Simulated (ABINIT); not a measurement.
Two runs on BaO (Fm-3m).

The database entry behind the starting cell differs from later determinations by our own check (about 0.7 % short), so it need not match the best structure at ambient conditions.

```
Ba O
1.0
     0.00000    2.75000    2.75000
     2.75000    0.00000    2.75000
     2.75000    2.75000    0.00000
Ba O
1 1
Direct
  0.00000 0.00000 0.00000
  0.50000 0.50000 0.50000
```

The cell and positions come from the Crystallography Open Database and are kept as given unless a step says otherwise. Spin-orbit coupling is left out unless a run names it.

The first (ABINIT, G0W0 on PBE, norm-conserving files, 6×6×6 mesh, 181 bands, screening to 228.6 eV, Godby-Needs plasmon pole) moved the gap on the mesh from 1.94 eV to 2.98 eV.

**Question.** What gap does the second give (ABINIT, G0W0 on PBE, norm-conserving files, 6×6×6 mesh, 181 bands, screening to 228.6 eV, von der Linden-Horsch plasmon pole)?

2.99 eV, that is +0.01 eV from the first. These two treatments agree here; that need not hold for other pole counts or grids.

In the G0W0 run levels were corrected at 2 k points alone, so a gap called «on the mesh» is the least over those, and an edge elsewhere would be missed.

The many-body steps are scalar-relativistic: spin-orbit coupling is not in them.

Measured cost of this study's runs, whether or not they are used above (ABINIT, PBE, BaO, 2 atoms, k-mesh 6×6×6, cutoff 36 Ha), all on 8 MPI ranks of Intel Xeon Platinum 8488C (Sapphire Rapids), shared host:

| run | bands | screening cutoff | frequencies | runs | wall time |
| --- | --- | --- | --- | --- | --- |
| states at fixed density | 189 | – | – | 1 | 34 s |
| screening | 181 | 8.4 Ha | plasmon pole | 1 | 2.4 min |
| G0W0 self-energy | 181 | 8.4 Ha | plasmon pole | 2 | 18 to 33 s each |

Each time is that of one step. Some steps read the files of earlier runs, which need not all be listed here.

[Paths, hosts, dates, memory and timing lines, banners, echoed tables and standing remarks are left out of the program output.]

[Logs are printed without paths, hosts, clocks, repeated set-up lines and the standing remarks that a program may print on its own settings, such as how far it seeks lower states.]

[Runs of the session that timed out or met a known fault of the program may be left out.]

[Hosts, paths, dates, database ids (printed as entryN), source tags and the programs' standing remarks are cut or masked in the printed files.]

[G0W0 gaps are taken among the corrected bands and points alone; a level outside them can change the order at an edge.]

[Where the unnamed code stands beside ABINIT at settings called matched, ABINIT's density can come from a denser mesh and the files from another edition; pairs whose starting gaps differed by over 0.03 eV were left out, so agreement reads better than it is.]
